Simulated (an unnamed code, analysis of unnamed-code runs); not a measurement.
## Charge state +1 of V_P in AlP (F-43m)

How does the lattice of AlP (F-43m) respond to V_P at charge +1, and which states lie at the filling edge? The model is a cell of 250 host atoms with 1 P taken out.

Method: plane-wave PAW DFT, LDA; relaxation and single points of a defect supercell at fixed charge in a uniform background, in the unnamed code.

## (1) Set-up

The cell holds 249 atoms: 125 Al and 124 P. Its edges and angles: a = 19.211 Å, b = 19.211 Å, c = 19.211 Å, α = 60.0°, β = 60.0°, γ = 60.0°. It derives from AlP (space group F-43m). Nearest the centre at fractional (0.250, 0.650, 0.450): Al86 at 2.35 Å, Al94 at 2.35 Å, Al85 at 2.35 Å, Al134 at 2.35 Å, P46 at 3.84 Å, P95 at 3.84 Å, P38 at 3.84 Å, P36 at 3.84 Å. The cell carries charge +1.

Known beforehand: the electronic dielectric constant, 8.28, and the static one, 10.40, computed on the host (DFPT, PBEsol, on the LDA cell), and a cell off the functional's own equilibrium shifts the ionic part.

The cell's shortest repeat is 19.2 Å.

## (2) Relaxation, LDA

Each atom starts 0.05 Å or so off its site in a random direction: a symmetric start keeps its symmetry, and would miss off-centre moves and Jahn–Teller distortions. Forces are taken at the zone centre alone. The cell holds 1 electron fewer than the neutral one, with a uniform background that keeps it neutral on the whole.

Contents of qp1.relax_smeared/input.yaml:

```yaml
crystal:
  lattice:
    - [0.0, 2.71687459, 2.71687459]
    - [2.71687459, 0.0, 2.71687459]
    - [2.71687459, 2.71687459, 0.0]
  atoms:
    - { symbol: Al, position: [0.0, 0.0, 0.0] }
    - { symbol: P, position: [0.25, 0.25, 0.25] }
  supercell: [5, 5, 5]
  defects: [{ vacancy: 85 }]
total_charge: 1
basis:
  ecutwfc: 420
  xc_grid: 2
hamiltonian:
  xc: lda
kpoints:
  mp_grid: { grid: [1, 1, 1] }
scf:
  occupations: { method: fermi_dirac, width: 0.01 }
  max_iter: 80
output:
  forces: true
  charged_corrections: { epsilon: 8.28, static_epsilon: 10.4 }
relax:
  f_tol: 0.01
  max_steps: 80
  random_displacement: { amplitude: 0.05, seed: 7 }
checkpoint:
  write: "../qp1.relax_smeared.run"
  compress: false
  write_wavefunctions: true
  write_every: 100000
```

Command:

```bash
$ dft run input.yaml --threads 4 --pin off --max-ram 18841MiB --backend cpu --events-out ev --progress --plain --runs-dir out
```

Numbers of over 12 decimals in the logs are rounded to 6 here.

What it wrote:

```text
[... repeated set-up lines and file paths are left out, and long positions are rounded to six places ...]
Engine: dft, aarch64-unknown-linux-gnu
Pseudopotentials: kind: paw
Pseudopotential: Al, paw, valence charge 3, recommended cutoff 420 eV (normal), Al.paw
Pseudopotential: P, paw, valence charge 5, recommended cutoff 420 eV (normal), P.paw
Functional definition: SPW92
  exchange = slater_x
  correlation = pw_c
Crystal: 249 atoms, lattice volume = 5013.590 Å³
Basis set: ecut = 420 eV, 98069 PW (Γ), exchange–correlation on 270×270×270 points (8 copies of the dense FFT grid, shifted against one another)
Bands: 746, of which v1, the nominal top of the filled ones, is band 497 counted from 1 (496 counted from 0)
Symmetry: 1 space group operations
k-points: 1
Non-local potential: Al, projectors of the file, l = 0: 2, l = 1: 2, l = 2: 1
Non-local potential: P, projectors of the file, l = 0: 2, l = 1: 2, l = 2: 2
PAW form: soft (Blöchl's): semilocal exchange-correlation on the pseudo side does not see the compensation charge
PAW frozen core: Al, regenerated for the run's functional, and the local potential with it (the file was generated under x = pbe(κ = 0.804, μ = 0.219515), c = pbe(β = 0.066725))
PAW frozen core: P, regenerated for the run's functional, and the local potential with it (the file was generated under x = pbe(κ = 0.804, μ = 0.219515), c = pbe(β = 0.066725))
PAW one-centre angular grid: Al, 110 points (default); XC on 64 Gauss nodes
PAW one-centre angular grid: P, 110 points (default); XC on 64 Gauss nodes
Initial density: superposition of atomic densities (neutral atoms scaled as one to the charged cell's electrons: chi_scale 0, normalization atom), corrected by the library's trained network
Initial wavefunctions: pseudopotential atomic-orbital guess
Functional: x = slater, c = lda
SCF iter   1: F=—  HF=-154274.544792 eV  |F-HF|=—  |Δ(HF+E_count)|=         —  Δρ=3.94e-3  dr2=1.19e0  ethr=1.77e-3  ⟨swp⟩=8.0  Hψ=3995  notcnv=0  defer=171
preconditioner: auto → Resta (q_TF=auto, 2.083 Å⁻¹)  ε∞=4.8  [insulator: Δε(μ)=1.578 eV  Ē_g=8.449 eV  σ=0.010 eV  W_gap=1.00  n_scr=748 (ndim 8)  ℏωp=16.5 eV  f_vac=0.000  D(μ)=0.00/eV (n_scr^D=0)  ε∞_Penn≈4.8]
SCF iter   2: F=—  HF=-154274.296722 eV  |F-HF|=—  |Δ(HF+E_count)|=   2.48e-1  Δρ=2.23e-3  dr2=2.69e-1  ethr=1.20e-4  ⟨swp⟩=4.0  Hψ=1135  notcnv=0  defer=240
SCF iter   3: F=—  HF=-154274.223536 eV  |F-HF|=—  |Δ(HF+E_count)|=   7.32e-2  Δρ=4.00e-4  dr2=2.12e-2  ethr=2.71e-5  ⟨swp⟩=4.0  Hψ=919  notcnv=0  defer=240
SCF iter   4: F=—  HF=-154274.220007 eV  |F-HF|=—  |Δ(HF+E_count)|=   3.53e-3  Δρ=9.57e-5  dr2=8.52e-4  ethr=2.14e-6  ⟨swp⟩=4.0  Hψ=919  notcnv=0  defer=240
SCF iter   5: F=—  HF=-154274.222178 eV  |F-HF|=—  |Δ(HF+E_count)|=   2.17e-3  Δρ=2.54e-5  dr2=8.48e-5  ethr=8.57e-8  ⟨swp⟩=2.0  Hψ=1107  notcnv=0  defer=240
SCF iter   6: F=—  HF=-154274.222175 eV  |F-HF|=—  |Δ(HF+E_count)|=   2.68e-6  Δρ=6.55e-6  dr2=3.46e-6  ethr=8.53e-9  ⟨swp⟩=3.0  Hψ=1004  notcnv=0  defer=240
SCF iter   7: F=-154274.222174 eV  HF=-154274.222175 eV  |F-HF|=5.16e-7  |Δ(HF+E_count)|=   1.81e-7  Δρ=1.83e-6  dr2=6.13e-7  ethr=2.52e-10  ⟨swp⟩=4.0  Hψ=2042  notcnv=0
SCF 1 converged in 7 iterations: F = -154274.222174 eV  dr2 = 6.13e-7
  greatest PAW one-centre occupation: 0.778 electrons in one spin orbital (limit 2), on the P atom at site 45 (counted from 0), in its partial waves of l = 0
relax step   1: F+E_penalty+E_count = -154274.22217447 eV  Δ(F+E_penalty+E_count) = +0.000e0 eV  max|allowed force component| = 1.024e0 eV/Å  Δτ_max = 0.0000 Å  (7 SCF iters, dr2 threshold 2.50e-6 eV, accepted)
[... the SCF cycles and remarks between the steps are left out from here to the last step ...]
relax step   2: F+E_penalty+E_count = -154277.51206406 eV  Δ(F+E_penalty+E_count) = -3.290e0 eV  max|allowed force component| = 3.770e-1 eV/Å  Δτ_max = 0.0748 Å  (5 SCF iters, dr2 threshold 6.55e-5 eV, accepted)
relax step   3: F+E_penalty+E_count = -154277.91139364 eV  Δ(F+E_penalty+E_count) = -3.993e-1 eV  max|allowed force component| = 1.442e-2 eV/Å  Δτ_max = 0.0422 Å  (6 SCF iters, dr2 threshold 8.88e-6 eV, accepted)
relax step   4: F+E_penalty+E_count = -154277.91139394 eV  Δ(F+E_penalty+E_count) = -2.990e-7 eV  max|allowed force component| = 1.441e-2 eV/Å  Δτ_max = 0.0000 Å  (3 SCF iters, accepted)
SCF iter   1: F=—  HF=-154277.910032 eV  |F-HF|=—  |Δ(HF+E_count)|=         —  Δρ=1.16e-4  dr2=7.41e-4  ethr=1.37e-6  ⟨swp⟩=6.0  Hψ=2107  notcnv=0  defer=240
SCF iter   2: F=—  HF=-154277.909873 eV  |F-HF|=—  |Δ(HF+E_count)|=   1.58e-4  Δρ=6.21e-5  dr2=1.78e-4  ethr=7.46e-8  ⟨swp⟩=2.0  Hψ=1091  notcnv=0  defer=240
SCF iter   3: F=—  HF=-154277.909847 eV  |F-HF|=—  |Δ(HF+E_count)|=   2.58e-5  Δρ=1.06e-5  dr2=7.95e-6  ethr=1.79e-8  ⟨swp⟩=2.0  Hψ=878  notcnv=0  defer=240
SCF iter   4: F=—  HF=-154277.912133 eV  |F-HF|=—  |Δ(HF+E_count)|=   2.29e-3  Δρ=1.97e-6  dr2=6.31e-7  ethr=8.00e-10  ⟨swp⟩=3.0  Hψ=880  notcnv=0  defer=240
SCF iter   5: F=-154277.912133 eV  HF=-154277.912133 eV  |F-HF|=3.36e-8  |Δ(HF+E_count)|=   3.71e-8  Δρ=7.34e-7  dr2=6.20e-8  ethr=1.01e-11  ⟨swp⟩=5.0  Hψ=2137  notcnv=0
SCF 5 converged in 5 iterations: F = -154277.912133 eV  dr2 = 6.20e-8
relax step   5: F+E_penalty+E_count = -154277.91213252 eV  Δ(F+E_penalty+E_count) = -7.386e-4 eV  max|allowed force component| = 9.233e-3 eV/Å  Δτ_max = 0.0109 Å  (5 SCF iters, accepted)
NSCF: frozen V_eff on 1 k-points
the band table was solved once a step of the walk had ended and its energy, with any forces and stress, was formed, with the checks that follow a solve (3528 applications of the Hamiltonian). They found nothing against the state; [...]
SCF converged after 5 iterations
Free energy (F): -154277.912133 eV
Harris-Foulkes:  -154277.912133 eV  (|F-HF|=3.36e-8)
Internal energy: -154277.912133 eV  (E = F + TS)
E sigma→0 (E₀):  -154277.912133 eV
Fermi energy:    5.812940 eV
--- Per-component energies (eV) ---
  E_band       = 490.407436
  E_kinetic    = 11736.751392
  E_local      = -10499.297605  (includes V_loc(G=0)·N_el)
  E_nonlocal   = 5800.370835
  E_hartree    = 3131.474539
  E_xc         = -12542.015800
  E_vxc        = -11258.423551  (∫ρ·V_xc dr)
  E_paw        = -122407.753011  (= ΣΔE_a)
  E_vpaw       = -1551.942594  (= ΣTr[D̂ρ^β])
  E_aug_tail   = -0.000080  (compensation charges beyond the density's cutoff)
  E_ewald      = -29518.958554
  E_core_change = 21.516151  (= ΣΔE_core)
  E_smearing   = -0.000000  (= −TS)
  E_closure    = -0.000000  (closes the sum)
  E_deformation_potential = 12.237435  (in the stress; not in F)
  Σ components = -154277.912133   (vs F -154277.912133, Δ=0.00e0)
--- Forces (eV/Å), atoms counted from 1 ---
  atom   1  Al    -0.00274202    -0.00130765     0.00008160
  atom   2  P      0.00255913    -0.00238365     0.00144496
  [... 33 atoms left out ...]
  atom  36  P     -0.00253768     0.00213127     0.00328457
  [... 1 atom left out ...]
  atom  38  P     -0.00058450     0.00352063     0.00148995
  [... 7 atoms left out ...]
  atom  46  P      0.00352752     0.00125018    -0.00209050
  [... 38 atoms left out ...]
  atom  85  Al    -0.00643381    -0.00880382    -0.00747442
  atom  86  Al     0.00546799     0.00424266    -0.00323183
  atom  87  P     -0.00004851    -0.00185588    -0.00350021
  [... 5 atoms left out ...]
  atom  93  P      0.00126584    -0.00060406    -0.00406972
  atom  94  Al     0.00923321    -0.00659951     0.00536330
  atom  95  P     -0.00126170    -0.00090645    -0.00391234
  [... 38 atoms left out ...]
  atom 134  Al    -0.00305362     0.00388717     0.00745861
  [... 115 atoms left out ...]
  max |Σ_I F_I| component: 5.86e-6 eV/Å
--- Charged-cell corrections in eV (Makov–Payne, q = +1.000 e, ε = 10.400) ---
  F (periodic)     = -154277.912133  (uncorrected; the corrections below are reported, never added to it)
  E_corr1          = +0.116828  (monopole, q²α_M/2εL)
  F Makov-Payne    = -154277.795305  (F + E_corr1; no measured alignment; for a localised charge, not one spread in a band: unchecked)
  no potential alignment in this run, which stands beside a crystal: run the host's input off dft write-host-input, and read the two finished runs by dft place-levels (neither reads a slab, a wire or a sheet, whose cell leaves a vacuum)
--- Band table (eV) ---
  k-point 0: bands = ["-6.5981", "-6.1790", "-6.1786", "-6.1785", [... 738 left out ...] "10.3330", "10.3333", "10.3452", "10.3454"]
--- Relaxed structure (5 steps of the walk, 5 accepted, 0 SCFs on fresh bases) ---
  F+E_penalty+E_count = -154277.91213252 eV   max|allowed force component| = 9.233e-3 eV/Å
  atoms:
    - { symbol: Al, position: [-0.000112, 0.000114, 0.000123] }
    - { symbol: P, position: [0.050079, 0.050001, 0.050052] }
    [... 33 atoms left out ...]
    - { symbol: P, position: [0.051894, 0.650431, 0.450545] }
    [... 1 atom left out ...]
    - { symbol: P, position: [0.051811, 0.650487, 0.647459] }
    [... 7 atoms left out ...]
    - { symbol: P, position: [0.052040, 0.847320, 0.450458] }
    [... 38 atoms left out ...]
    - { symbol: Al, position: [0.201518, 0.601468, 0.401517] }
    - { symbol: Al, position: [0.201371, 0.601428, 0.596070] }
    - { symbol: P, position: [0.250563, 0.650467, 0.647414] }
    [... 5 atoms left out ...]
    - { symbol: P, position: [0.250543, 0.847321, 0.251922] }
    - { symbol: Al, position: [0.201661, 0.795573, 0.401527] }
    - { symbol: P, position: [0.250533, 0.847358, 0.450502] }
    [... 38 atoms left out ...]
    - { symbol: Al, position: [0.396131, 0.601344, 0.401354] }
    [... 115 atoms left out ...]
```

Run time: 9.5 min. Hardware: 4 threads of Arm Neoverse V1, shared host; peak memory 8.9 GiB.

Relaxation path:

```
step  energy less that of the first step (eV)  largest force component (eV/Å)
   1                                   0.0000                          1.0237
   2                                  -3.2899                          0.3770
   3                                  -3.6892                          0.0144
   4                                  -3.6892                          0.0144
   5                                  -3.6900                          0.0092
```

The atoms that moved most (Å, from the sites as typed, ahead of the random displacement, the mean shift of all atoms taken out):

```
 atom      dx      dy      dz  length
 Al94  -0.041   0.041  -0.039   0.070
 Al85   0.039   0.039   0.039   0.067
 Al86  -0.036  -0.037   0.037   0.063
Al134   0.035  -0.037  -0.036   0.062
  P46  -0.032   0.031  -0.010   0.046
  P78  -0.012  -0.031   0.031   0.046
  P93  -0.012   0.031  -0.030   0.045
  P87  -0.031  -0.030   0.013   0.045
```

The largest force component ends at 0.0092 eV/Å, within the tolerance of 0.01 eV/Å. The energy fell by 3.69 eV, counted from the randomly displaced start.

Neighbours of the ideal centre at the end:

```
 atom  distance (Å)
 Al85         2.282
 Al94         2.283
 Al86         2.291
Al134         2.292
  P36         3.797
  P84         3.797
  P46         3.797
  P76         3.797
  P93         3.798
  P78         3.799
 P125         3.800
  P38         3.800
 P133         3.801
  P95         3.801
  P87         3.802
 P135         3.803
```

(Part 1 of 2 ends here.)

[Logs are printed without paths, hosts, clocks, repeated set-up lines and the standing remarks that a program may print on its own settings, such as how far it seeks lower states.]

[Hosts, paths, dates, database ids (printed as entryN), source tags and the programs' standing remarks are cut or masked in the printed files.]

[A defect's name tells the site on which it was built; relaxed atoms can leave that site.]

[For some hosts the program warned that the k-mesh of the response run may be too coarse for force constants and the static dielectric constant; such warnings are not shown here.]
